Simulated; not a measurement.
## How settings change the result for amorphous Si0.8Ge0.2 (114 atoms)

Aim: see how far forces, energy and pressure of amorphous Si0.8Ge0.2 (114 atoms) move when the settings change, and what each change costs. A setting counts as converged where the r.m.s. difference of forces stays under 1 % of the r.m.s. force.

Program: an electronic-structure code. Level of theory: Kohn-Sham DFT, PBE, PAW (set soft_2), plane waves. Results are calculated unless marked as measured.

### Step 1. The structure

The cell holds 114 atoms: 91 Si and 23 Ge. Its edges and angles: a = 13.435 Å, b = 13.435 Å, c = 13.435 Å, α = 90.0°, β = 90.0°, γ = 90.0°. 114 atoms (91 Si, 23 Ge) placed at random at 2.89 g/cm³, melted at 3500 K for 10 ps at fixed volume with the Tersoff potential (Tersoff, Phys. Rev. B 39, 5566 (1989)). Quenched from 3100 K to 500 K at 50 K/ps and fixed volume, held 5 ps, then minimised at fixed cell.

Limits known from the start: The quench rate of 50 K/ps is many orders above laboratory rates, so the cell is likely richer in defects and strain than a real sample. The network of bonds at the start is that of the classical potential that made the cell, and needn't be the one that DFT or experiment would give. The Brillouin zone is sampled at Γ only, in a cell whose shortest periodic width is 13 Å.

### Step 2. Plane-wave single point

The first run fixes the reference, at a cutoff of 420 eV.

input.yaml reads:

```yaml
crystal:
  lattice:
    - [13.4349, 0.0, 0.0]
    - [0.0, 13.4349, 0.0]
    - [0.0, 0.0, 13.4349]
  atoms:
    - { symbol: Si, position: [0.78953, 0.7561, 0.65763] }
    - { symbol: Si, position: [0.61822, 0.01822, 0.15042] }
    - { symbol: Si, position: [0.84134, 0.86069, 0.79765] }
    - { symbol: Si, position: [0.80362, 0.43934, 0.52327] }
    - { symbol: Si, position: [0.48113, 0.65808, 0.58276] }
    - { symbol: Si, position: [0.23103, 0.34988, 0.17574] }
    - { symbol: Si, position: [0.79128, 0.33412, 0.23941] }
    - { symbol: Si, position: [0.64555, 0.36944, 0.4691] }
    - { symbol: Si, position: [0.07658, 0.72201, 0.63905] }
    - { symbol: Si, position: [0.29542, 0.58097, 0.79878] }
    - { symbol: Si, position: [0.35175, 0.20602, 0.20806] }
    - { symbol: Si, position: [0.29215, 0.71502, 0.04817] }
    - { symbol: Si, position: [0.33835, 0.49507, 0.12764] }
    - { symbol: Si, position: [0.04221, 0.07471, 0.89283] }
    - { symbol: Si, position: [0.9426, 0.11255, 0.32266] }
    - { symbol: Si, position: [0.05849, 0.05296, 0.60462] }
    - { symbol: Si, position: [0.04148, 0.36447, 0.13343] }
    - { symbol: Si, position: [0.77149, 0.6421, 0.90379] }
    - { symbol: Si, position: [0.94007, 0.29317, 0.99579] }
    - { symbol: Si, position: [0.13022, 0.78184, 0.03321] }
    - { symbol: Si, position: [0.06377, 0.50285, 0.47699] }
    - { symbol: Si, position: [0.75387, 0.80923, 0.37923] }
    - { symbol: Si, position: [0.29757, 0.20344, 0.55712] }
    - { symbol: Si, position: [0.0606, 0.32636, 0.44305] }
    - { symbol: Si, position: [0.05905, 0.62315, 0.00114] }
    - { symbol: Si, position: [0.30586, 0.6481, 0.61526] }
    - { symbol: Si, position: [0.92965, 0.84657, 0.41319] }
    - { symbol: Si, position: [0.22565, 0.44795, 0.70246] }
    - { symbol: Si, position: [0.39832, 0.84594, 0.99882] }
    - { symbol: Si, position: [0.1439, 0.29658, 0.7412] }
    - { symbol: Si, position: [0.90877, 0.26504, 0.72265] }
    - { symbol: Si, position: [0.4797, 0.50321, 0.00032] }
    - { symbol: Si, position: [0.44302, 0.96472, 0.12674] }
    - { symbol: Si, position: [0.79454, 0.00807, 0.71995] }
    - { symbol: Si, position: [0.7303, 0.03307, 0.55549] }
    - { symbol: Si, position: [0.12488, 0.21666, 0.58347] }
    - { symbol: Si, position: [0.33897, 0.65652, 0.20755] }
    - { symbol: Si, position: [0.26465, 0.26167, 0.01091] }
    - { symbol: Si, position: [0.34664, 0.3678, 0.60377] }
    - { symbol: Si, position: [0.23427, 0.81016, 0.59686] }
    - { symbol: Si, position: [0.89785, 0.57505, 0.44773] }
    - { symbol: Si, position: [0.27937, 0.86612, 0.42358] }
    - { symbol: Si, position: [0.43756, 0.32448, 0.00078] }
    - { symbol: Si, position: [0.54214, 0.55479, 0.71493] }
    - { symbol: Si, position: [0.66971, 0.76813, 0.97503] }
    - { symbol: Si, position: [0.86865, 0.888, 0.13396] }
    - { symbol: Si, position: [0.22783, 0.55366, 0.97029] }
    - { symbol: Si, position: [0.95108, 0.77793, 0.25004] }
    - { symbol: Si, position: [0.77284, 0.34417, 0.95971] }
    - { symbol: Si, position: [0.13976, 0.39167, 0.97633] }
    - { symbol: Si, position: [0.50696, 0.4556, 0.39198] }
    - { symbol: Si, position: [0.91881, 0.11929, 0.01596] }
    - { symbol: Si, position: [0.72728, 0.08789, 0.01032] }
    - { symbol: Si, position: [0.35364, 0.12747, 0.8185] }
    - { symbol: Si, position: [0.96232, 0.50463, 0.76021] }
    - { symbol: Si, position: [0.38147, 0.07872, 0.64808] }
    - { symbol: Si, position: [0.91222, 0.60622, 0.26395] }
    - { symbol: Si, position: [0.96552, 0.28941, 0.28324] }
    - { symbol: Si, position: [0.02327, 0.00017, 0.4378] }
    - { symbol: Si, position: [0.01034, 0.80483, 0.78749] }
    - { symbol: Si, position: [0.48297, 0.06554, 0.40219] }
    - { symbol: Si, position: [0.96669, 0.03499, 0.16365] }
    - { symbol: Si, position: [0.62028, 0.72365, 0.14134] }
    - { symbol: Si, position: [0.18794, 0.00839, 0.36738] }
    - { symbol: Si, position: [0.52864, 0.82502, 0.59364] }
    - { symbol: Si, position: [0.23026, 0.71567, 0.33246] }
    - { symbol: Si, position: [0.50593, 0.88786, 0.75649] }
    - { symbol: Si, position: [0.72838, 0.63147, 0.38783] }
    - { symbol: Si, position: [0.51866, 0.2659, 0.15536] }
    - { symbol: Si, position: [0.80363, 0.46041, 0.69782] }
    - { symbol: Si, position: [0.74248, 0.30346, 0.77911] }
    - { symbol: Si, position: [0.75424, 0.5118, 0.24877] }
    - { symbol: Si, position: [0.2282, 0.5829, 0.45923] }
    - { symbol: Si, position: [0.32629, 0.9236, 0.73265] }
    - { symbol: Si, position: [0.92701, 0.7258, 0.54414] }
    - { symbol: Si, position: [0.11782, 0.91097, 0.90291] }
    - { symbol: Si, position: [0.69887, 0.24456, 0.35763] }
    - { symbol: Si, position: [0.78293, 0.905, 0.96981] }
    [... 30 atom lines left out ...]
    - { symbol: Ge, position: [0.78136, 0.51015, 0.0234] }
    - { symbol: Ge, position: [0.9043, 0.29076, 0.54077] }
    - { symbol: Ge, position: [0.49054, 0.72668, 0.27024] }
    - { symbol: Ge, position: [0.953, 0.52502, 0.10913] }
    - { symbol: Ge, position: [0.94764, 0.096, 0.73847] }
    - { symbol: Ge, position: [0.56199, 0.11144, 0.58557] }
kpoints:
  mp_grid: { grid: [1, 1, 1] }
hamiltonian:
  xc: pbe
scf:
  occupations: { method: fermi_dirac, width: 0.05 }
output:
  forces: true
  stress: true
  populations: true
  dos:
    method: { smearing: { sigma: 0.15 } }
    de: 0.1
    projected: { site_lists: { Ge: [Ge], Si: [Si] } }
  eigenvalues: true
  write_density: true
  write_potential: true
  volumetric_format: npy
  elf: true
```

Started as:

```console
> dft run input.yaml --threads 8 --pin off --max-ram 15872MiB --backend cpu --events-out ev --progress --plain --runs-dir out
```

Numbers of over 12 decimals in the logs are rounded to 6 here.

The program printed:

```text
Engine: dft, aarch64-unknown-linux-gnu
Pseudopotentials: kind: paw
Pseudopotential: Si, paw, valence charge 4, recommended cutoff 420 eV (normal), Si.paw
Pseudopotential: Ge, paw, valence charge 14, recommended cutoff 420 eV (normal), Ge.paw
[... 5 lines on functional and potentials left out ...]
Crystal: 114 atoms, lattice volume = 2424.953 Å³
Basis set: ecut = 420 eV, 47401 PW (Γ), exchange–correlation on 180×180×180 points (8 copies of the dense FFT grid, shifted against one another)
Bands: 457, of which v1, the nominal top of the filled ones, is band 343 counted from 1 (342 counted from 0)
Symmetry: 1 space group operations
Space group: P1 (ITA 1), of the structure as read, at distance tolerance 1.3e-4 Å
k-points: 1
[... 5 lines on functional and potentials left out ...]
Initial density: superposition of atomic densities (neutral atoms: chi_scale 0, normalization atom), corrected by the library's trained network
Initial wavefunctions: pseudopotential atomic-orbital guess
Functional: x = pbe(κ = 0.804, μ = 0.219515), c = pbe(β = 0.066725)
SCF iter   1: F=—  HF=-156609.599146 eV  |F-HF|=—  |Δ(HF+E_count)|=         —  Δρ=3.32e-3  dr2=9.45e-1  ethr=1.77e-3  ⟨swp⟩=6.0  Hψ=1919  notcnv=0  defer=33
preconditioner: auto → Kerker (q_TF=auto, 2.211 Å⁻¹)  [metal: Δε(μ)=0.016 eV  Ē_g=7.461 eV  σ=0.050 eV  W_gap=0.08  n_scr=460 (ndim 8)  ℏωp=16.1 eV  f_vac=0.008  D(μ)=34.98/eV (n_scr^D=170)]
SCF iter   2: F=—  HF=-156609.513534 eV  |F-HF|=—  |Δ(HF+E_count)|=   8.56e-2  Δρ=2.01e-3  dr2=3.58e-1  ethr=1.38e-4  ⟨swp⟩=1.0  Hψ=526  notcnv=0  defer=65
SCF iter   3: F=—  HF=-156609.474877 eV  |F-HF|=—  |Δ(HF+E_count)|=   3.87e-2  Δρ=6.34e-4  dr2=2.14e-2  ethr=5.21e-5  ⟨swp⟩=2.0  Hψ=632  notcnv=0  defer=65
SCF iter   4: F=—  HF=-156609.468367 eV  |F-HF|=—  |Δ(HF+E_count)|=   6.51e-3  Δρ=2.84e-4  dr2=8.36e-3  ethr=3.13e-6  ⟨swp⟩=2.0  Hψ=497  notcnv=0  defer=65
SCF iter   5: F=—  HF=-156609.468763 eV  |F-HF|=—  |Δ(HF+E_count)|=   3.95e-4  Δρ=1.15e-4  dr2=1.62e-3  ethr=1.22e-6  ⟨swp⟩=2.0  Hψ=398  notcnv=0  defer=65
SCF iter   6: F=—  HF=-156609.469036 eV  |F-HF|=—  |Δ(HF+E_count)|=   2.73e-4  Δρ=4.98e-5  dr2=2.87e-4  ethr=2.36e-7  ⟨swp⟩=2.0  Hψ=629  notcnv=0  defer=65
SCF iter   7: F=—  HF=-156609.469105 eV  |F-HF|=—  |Δ(HF+E_count)|=   6.90e-5  Δρ=3.64e-5  dr2=8.62e-5  ethr=4.19e-8  ⟨swp⟩=2.0  Hψ=717  notcnv=0  defer=65
SCF iter   8: F=—  HF=-156609.468970 eV  |F-HF|=—  |Δ(HF+E_count)|=   1.34e-4  Δρ=1.59e-5  dr2=2.57e-5  ethr=1.26e-8  ⟨swp⟩=2.0  Hψ=792  notcnv=0  defer=75
SCF iter   9: F=—  HF=-156609.468982 eV  |F-HF|=—  |Δ(HF+E_count)|=   1.12e-5  Δρ=6.19e-6  dr2=4.50e-6  ethr=3.74e-9  ⟨swp⟩=2.0  Hψ=712  notcnv=0  defer=75
SCF iter  10: F=—  HF=-156609.468984 eV  |F-HF|=—  |Δ(HF+E_count)|=   2.01e-6  Δρ=2.64e-6  dr2=8.00e-7  ethr=6.56e-10  ⟨swp⟩=2.0  Hψ=712  notcnv=0  defer=75
SCF iter  11: F=—  HF=-156609.468984 eV  |F-HF|=—  |Δ(HF+E_count)|=   3.49e-7  Δρ=1.33e-6  dr2=1.21e-7  ethr=1.17e-10  ⟨swp⟩=2.0  Hψ=712  notcnv=0  defer=75
SCF iter  12: F=-156609.468984 eV  HF=-156609.468984 eV  |F-HF|=4.71e-8  |Δ(HF+E_count)|=   4.01e-8  Δρ=9.17e-7  dr2=4.35e-8  ethr=1.46e-11  ⟨swp⟩=17.0  Hψ=4067  notcnv=0
SCF 1 converged in 12 iterations: F = -156609.468984 eV  dr2 = 4.35e-8
  greatest PAW one-centre occupation: 0.998 electrons in one spin orbital (limit 2), on the Ge atom at site 98 (counted from 0), in its partial waves of l = 2
SCF converged after 12 iterations
Free energy (F): -156609.468984 eV
Harris-Foulkes:  -156609.468984 eV  (|F-HF|=4.71e-8)
Internal energy: -156609.175084 eV  (E = F + TS)
E sigma→0 (E₀):  -156609.322034 eV
Entropy (-TS):   -0.293900 eV (-2.578 meV/atom)
Fermi energy:    6.501616 eV
--- Per-component energies (eV) ---
  E_band       = -3512.408592
  E_kinetic    = 6126.986120
  E_local      = -77482.096132  (includes V_loc(G=0)·N_el)
  E_nonlocal   = 11944.272268
  E_hartree    = 34477.975368
  E_xc         = -6719.368016
  E_vxc        = -5684.370111  (∫ρ·V_xc dr)
  E_paw        = -93080.563615  (= ΣΔE_a)
  E_vpaw       = -7373.166159  (= ΣTr[D̂ρ^β])
  E_aug_tail   = 0.007526  (compensation charges beyond the density's cutoff)
  E_ewald      = -31876.388604
  E_smearing   = -0.293900  (= −TS)
  E_closure    = 0.000000  (closes the sum)
  Σ components = -156609.468984   (vs F -156609.468984, Δ=0.00e0)
--- Forces (eV/Å), atoms counted from 1 ---
  atom   1  Si    -0.01882706     0.05864591     0.27090212
  atom   2  Si    -0.35750039    -0.19918908     0.01816971
  atom   3  Si     0.14490232    -0.15546989    -0.39715043
  atom   4  Si    -0.23839759     0.21051322    -0.26080486
  atom   5  Si    -0.44676378    -0.05558256    -0.20316893
  atom   6  Si     0.24356426    -0.02408569    -0.26363902
  atom   7  Si     0.14229783    -0.03684933    -0.09918282
  atom   8  Si    -0.03388134     0.01214187     0.07412285
  atom   9  Si     0.02950559     0.17432846     0.13852745
  atom  10  Si    -0.12674413    -0.09598739     0.02976684
  atom  11  Si    -0.44159075     0.18486358    -0.23967997
  atom  12  Si    -0.08622051     0.13752638    -0.13747961
  atom  13  Si     0.63667712     0.18811302     0.12244427
  atom  14  Si     0.00429043    -0.52614273     0.05729108
[...]
atom 113  Ge     0.07677164    -0.16125040     0.31631634
  atom 114  Ge     0.11480406     0.34055291     0.17821731
  max |Σ_I F_I| component: 4.49e-5 eV/Å
--- Stress (GPa, compression-positive) ---
       -1.680007      -1.582122      -0.848437
       -1.582122      -1.677884       0.767698
       -0.848437       0.767698      -2.466721
  P = ⅓ Tr σ = -1.9415 GPa (-19.415 kbar)
--- Band table (eV) ---
  k-point 0: bands = ["-18.2880", "-18.2809", "-18.2595", "-18.2304", [... 441 levels ...], "10.1762", "10.1992", "10.2294", "10.2410", "10.2763", "10.3245", "10.3325", "10.3456", "10.4049", "10.4143", "10.4716", "10.4930"]
--- Löwdin populations: 114 sites ---
  site symbol       q [e]
     0     Si      3.9171
     1     Si      3.9361
     2     Si      3.9436
[...]
113     Ge     14.0639
  spilling = 0.007107 (of n_electrons = 686.000000)
```

Elapsed: 33 s, on 8 threads of Arm Neoverse V1, shared host; peak memory 3.2 GiB; 4.2 min of CPU time.

In the SCF lines HF is the Harris–Foulkes energy and dr2 the Hartree energy of the density residual, in eV; the loop may stop once dr2 is under the threshold and the program's other checks hold. Hψ counts applications of the Hamiltonian.

Read from the output:

```
free energy                             : -156609.4690 eV
free energy per atom                    : -1373.7673 eV/atom
SCF cycles                              : 12
pressure                                : -1.942 GPa
r.m.s. force component                  : 0.2437 eV/Å
longest force                           : 0.9347 eV/Å
Fermi energy                            : 6.502 eV
levels partly filled by over 2 per cent : 6
spilling of the projection              : 0.007107
```

The r.m.s. force component of 0.24 eV/Å and the pressure of -1.9 GPa set the scale for the differences below.

### Step 3. Cutoff 500 eV

The basis is enlarged, to see how much basis error the reference still holds. It goes from 420 to 500 eV.

input.yaml: that of step 2 with these lines changed.

```diff
@@ -22,5 +22,3 @@
   eigenvalues: true
-  write_density: true
-  write_potential: true
-  volumetric_format: npy
-  elf: true
+basis:
+  ecutwfc: "500 eV"
```

The program printed:

```text
[...]
Crystal: 114 atoms, lattice volume = 2424.953 Å³
Basis set: ecut = 500 eV, 61565 PW (Γ), exchange–correlation on 200×200×200 points (8 copies of the dense FFT grid, shifted against one another)
Bands: 457, of which v1, the nominal top of the filled ones, is band 343 counted from 1 (342 counted from 0)
Symmetry: 1 space group operations
[...]
k-points: 1
[...]
SCF iter   1: F=—  HF=-156609.635436 eV  |F-HF|=—  |Δ(HF+E_count)|=         —  Δρ=3.32e-3  dr2=9.45e-1  ethr=1.77e-3  ⟨swp⟩=6.0  Hψ=1919  notcnv=0  defer=34
[...]
SCF iter  11: F=—  HF=-156609.505085 eV  |F-HF|=—  |Δ(HF+E_count)|=   3.18e-7  Δρ=1.17e-6  dr2=1.05e-7  ethr=1.12e-10  ⟨swp⟩=2.0  Hψ=724  notcnv=0  defer=75
SCF iter  12: F=-156609.505085 eV  HF=-156609.505085 eV  |F-HF|=5.63e-8  |Δ(HF+E_count)|=   4.79e-8  Δρ=9.01e-7  dr2=4.19e-8  ethr=1.46e-11  ⟨swp⟩=15.0  Hψ=2277  notcnv=0
SCF 1 converged in 12 iterations: F = -156609.505085 eV  dr2 = 4.19e-8
[...]
SCF converged after 12 iterations
Free energy (F): -156609.505085 eV
[...]
Internal energy: -156609.211181 eV  (E = F + TS)
E sigma→0 (E₀):  -156609.358133 eV
Entropy (-TS):   -0.293903 eV (-2.578 meV/atom)
Fermi energy:    6.501544 eV
[...]
Σ components = -156609.505085   (vs F -156609.505085, Δ=0.00e0)
--- Forces (eV/Å), atoms counted from 1 ---
  atom   1  Si    -0.01873531     0.05866397     0.27084752
  atom   2  Si    -0.35755691    -0.19912851     0.01826369
  atom   3  Si     0.14489856    -0.15542005    -0.39719125
  atom   4  Si    -0.23841854     0.21052343    -0.26075305
[...]
atom 114  Ge     0.11469661     0.34046326     0.17814275
  max |Σ_I F_I| component: 2.95e-5 eV/Å
--- Stress (GPa, compression-positive) ---
       -1.680390      -1.582093      -0.848430
       -1.582093      -1.678306       0.767672
       -0.848430       0.767672      -2.467137
  P = ⅓ Tr σ = -1.9419 GPa (-19.419 kbar)
--- Band table (eV) ---
[...]
--- Löwdin populations: 114 sites ---
  site symbol       q [e]
     0     Si      3.9171
     1     Si      3.9361
     2     Si      3.9436
[...]
113     Ge     14.0639
  spilling = 0.007108 (of n_electrons = 686.000000)
```

It took 39 s on 8 threads; peak memory 4 GiB; 5 min of CPU time.

Forces differ from the reference by 0.051 meV/Å r.m.s., 0.021 % of their size, well within a tolerance of 1 %; the energy by -0.32 meV/atom.

### Step 4. JTH PAW set (1080 eV)

Another set of potentials is tried, to see how much of the result hangs on them. Both sets freeze the same number of core electrons. Besides, the cutoff goes from 420 to 1080 eV.

This step: Kohn-Sham DFT, PBE, PAW (jth set), plane waves.

input.yaml, the sections that differ from step 3:

```yaml
hamiltonian:
  xc: pbe
  pseudopotentials: { kind: paw, source: jth }
output:
  forces: true
  stress: true
  populations: true
  dos:
    method: { smearing: { sigma: 0.1 } }
    de: 0.1
    projected: { site_lists: { Ge: [Ge], Si: [Si] } }
  eigenvalues: true
# crystal, kpoints, scf: as in step 3
# basis: removed
```

The program printed:

```text
Warning: <dir> the checks of this Si dataset prove no rule for summing its radial tables, as where they were carried onto another mesh than they were made on, and Gregory's rule is taken, under which a leading mesh point left out moves its sums only by what lay on the interval it spanned. [...]
Warning: <dir> the checks of this Ge dataset prove no rule for summing its radial tables, as where they were carried onto another mesh than they were made on, and Gregory's rule is taken, under which a leading mesh point left out moves its sums only by what lay on the interval it spanned. [...]
[...]
Crystal: 114 atoms, lattice volume = 2424.953 Å³
Basis set: ecut = 1080 eV, 195269 PW (Γ), exchange–correlation on 360×360×360 points (8 copies of the dense FFT grid, shifted against one another)
Bands: 457, of which v1, the nominal top of the filled ones, is band 343 counted from 1 (342 counted from 0)
Symmetry: 1 space group operations
[...]
k-points: 1
[...]
SCF iter   1: F=—  HF=-156569.050109 eV  |F-HF|=—  |Δ(HF+E_count)|=         —  Δρ=3.74e-2  dr2=5.14e1  ethr=3.10e-3  ⟨swp⟩=11.0  Hψ=3433  notcnv=0  defer=18
[...]
SCF iter  14: F=—  HF=-156559.799071 eV  |F-HF|=—  |Δ(HF+E_count)|=   5.08e-7  Δρ=1.27e-6  dr2=1.38e-7  ethr=9.32e-11  ⟨swp⟩=4.0  Hψ=866  notcnv=0  defer=80
SCF iter  15: F=-156559.799071 eV  HF=-156559.799071 eV  |F-HF|=1.76e-8  |Δ(HF+E_count)|=   2.65e-8  Δρ=6.48e-7  dr2=4.08e-8  ethr=1.46e-11  ⟨swp⟩=22.0  Hψ=4184  notcnv=0
SCF 1 converged in 15 iterations: F = -156559.799071 eV  dr2 = 4.08e-8
[...]
SCF converged after 15 iterations
Free energy (F): -156559.799071 eV
[...]
Internal energy: -156559.505999 eV  (E = F + TS)
E sigma→0 (E₀):  -156559.652535 eV
Entropy (-TS):   -0.293072 eV (-2.571 meV/atom)
Fermi energy:    6.948395 eV
[...]
Σ components = -156559.799071   (vs F -156559.799071, Δ=0.00e0)
--- Forces (eV/Å), atoms counted from 1 ---
  atom   1  Si    -0.01317653     0.06068810     0.26933105
  atom   2  Si    -0.36501708    -0.19537740     0.02077836
  atom   3  Si     0.14707315    -0.14861625    -0.40777820
  atom   4  Si    -0.24012091     0.21238382    -0.25426897
[...]
atom 114  Ge     0.11782038     0.34062966     0.18027394
  max |Σ_I F_I| component: 1.91e-5 eV/Å
--- Stress (GPa, compression-positive) ---
       -1.684870      -1.592031      -0.854636
       -1.592031      -1.687140       0.772948
       -0.854636       0.772948      -2.471972
  P = ⅓ Tr σ = -1.9480 GPa (-19.480 kbar)
--- Band table (eV) ---
[...]
--- Löwdin populations: 114 sites ---
  site symbol       q [e]
     0     Si      3.8912
     1     Si      3.9271
     2     Si      3.9492
[...]
113     Ge     14.1010
  spilling = 0.006511 (of n_electrons = 686.000000)
```

The job ended after 3.3 min (8 threads; peak memory 14 GiB; 25 min of CPU time).

Notices of the run: radial quadrature taken.

Keys that differ from the reference: hamiltonian.pseudopotentials.kind = "paw" and hamiltonian.pseudopotentials.source = "jth".

Forces differ from the reference by 5.0 meV/Å r.m.s., 2.0 % of their size. It took 3.3 min and 15 cycles; the reference's time can't be set against it, since the two runs asked for unlike analyses.

(Part 1 of 3 ends here.)

[Logs are printed without paths, hosts, clocks, repeated set-up lines and the standing remarks that a program may print on its own settings, such as how far it seeks lower states.]

[Hosts, paths, dates, database ids (printed as entryN), source tags and the programs' standing remarks are cut or masked in the printed files.]
